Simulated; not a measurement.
# AlP (F-43m): free strain along [100] against strain, fitted and tested on a withheld row

The database entry behind the starting cell differs from later determinations by our own check (0.1 to 0.3 % short, probably kX units), so it need not match the best structure at ambient conditions.

System: AlP (F-43m), 1 Al and 1 P in the cell. From the study “AlP (F-43m) under uniaxial strain along [001]”.

Method: DFT LDA, scalar-relativistic, plane waves, PAW; PAW set soft_1. Settings shared by all rows: cutoff 420 eV. The PAW files were made for PBE; the program adapts parts of them to the functional of the run, but their partial waves stay those of PBE, an approximation that was not tested in this session. Only the zone centre was solved, so an instability at another wavevector cannot show here.

Stress is positive in compression; energies are extrapolated to zero smearing, and E0 is that at rest; the edges not held and the atoms are relaxed in each cell.

Computed values, one withheld:

```
strain (%)  free strain along [100] (%)
        -4                        1.430
        -3                        1.060
        -2                        0.697
        -1                            ?
         0                        0.000
         1                       -0.339
         2                       -0.667
         3                       -0.986
         4                       -1.294
```

**Question.** What free strain along [100] should the row at strain = -1 % hold? Fit a suitable law to the other rows.

**Law.** A free edge answers a strain in proportion at first, so a cubic holds the ratio and its change. In symbols, y = c0 + c1 x + c2 x² + c3 x³, both in %, with free strain along [100] in %.

**Fit.** Least squares on 8 rows gives c0 = -0.0016362, c1 = -0.3414, c2 = 0.0043294 and c3 = 5.5001e-5.

```
strain (%)  computed      fit  computed − fit
        -4     1.430   1.4297          0.0003
        -3     1.060   1.0600          0.0000
        -2     0.697   0.6980         -0.0010
         0     0.000  -0.0016          0.0016
         1    -0.339  -0.3387         -0.0003
         2    -0.667  -0.6667         -0.0003
         3    -0.986  -0.9854         -0.0006
         4    -1.294  -1.2944          0.0004
```

At zero strain the ratio is −c1 = 0.341, the Poisson ratio for this pair of directions.

**Prediction.** At strain = -1 % the law predicts 0.3440 %. The computed value is 0.342 %, 0.0020 below the prediction (0.6 % of it). The row lies between fitted rows, so this is an interpolation. The miss is 2.7 times the rms residual of the fit, 0.0008.

Wall times in the study that this comes from, which may hold more runs than are used here (LDA, AlP, 2 atoms, cutoff 420 eV), all on 4 threads of Arm Neoverse V2, shared host:

| run | k-mesh | runs | wall time |
| --- | --- | --- | --- |
| cell relaxation | 8×8×8 | 1 | 1.4 s |
| cell relaxation | 12×12×12 | 9 | 1.8 to 6.5 s each |
| DFPT phonons | 12×12×12 | 9 | 16 to 50 s each |

[Logs are printed without paths, hosts, clocks, repeated set-up lines and the standing remarks that a program may print on its own settings, such as how far it seeks lower states.]

[Hosts, paths, dates, database ids (printed as entryN), source tags and the programs' standing remarks are cut or masked in the printed files.]
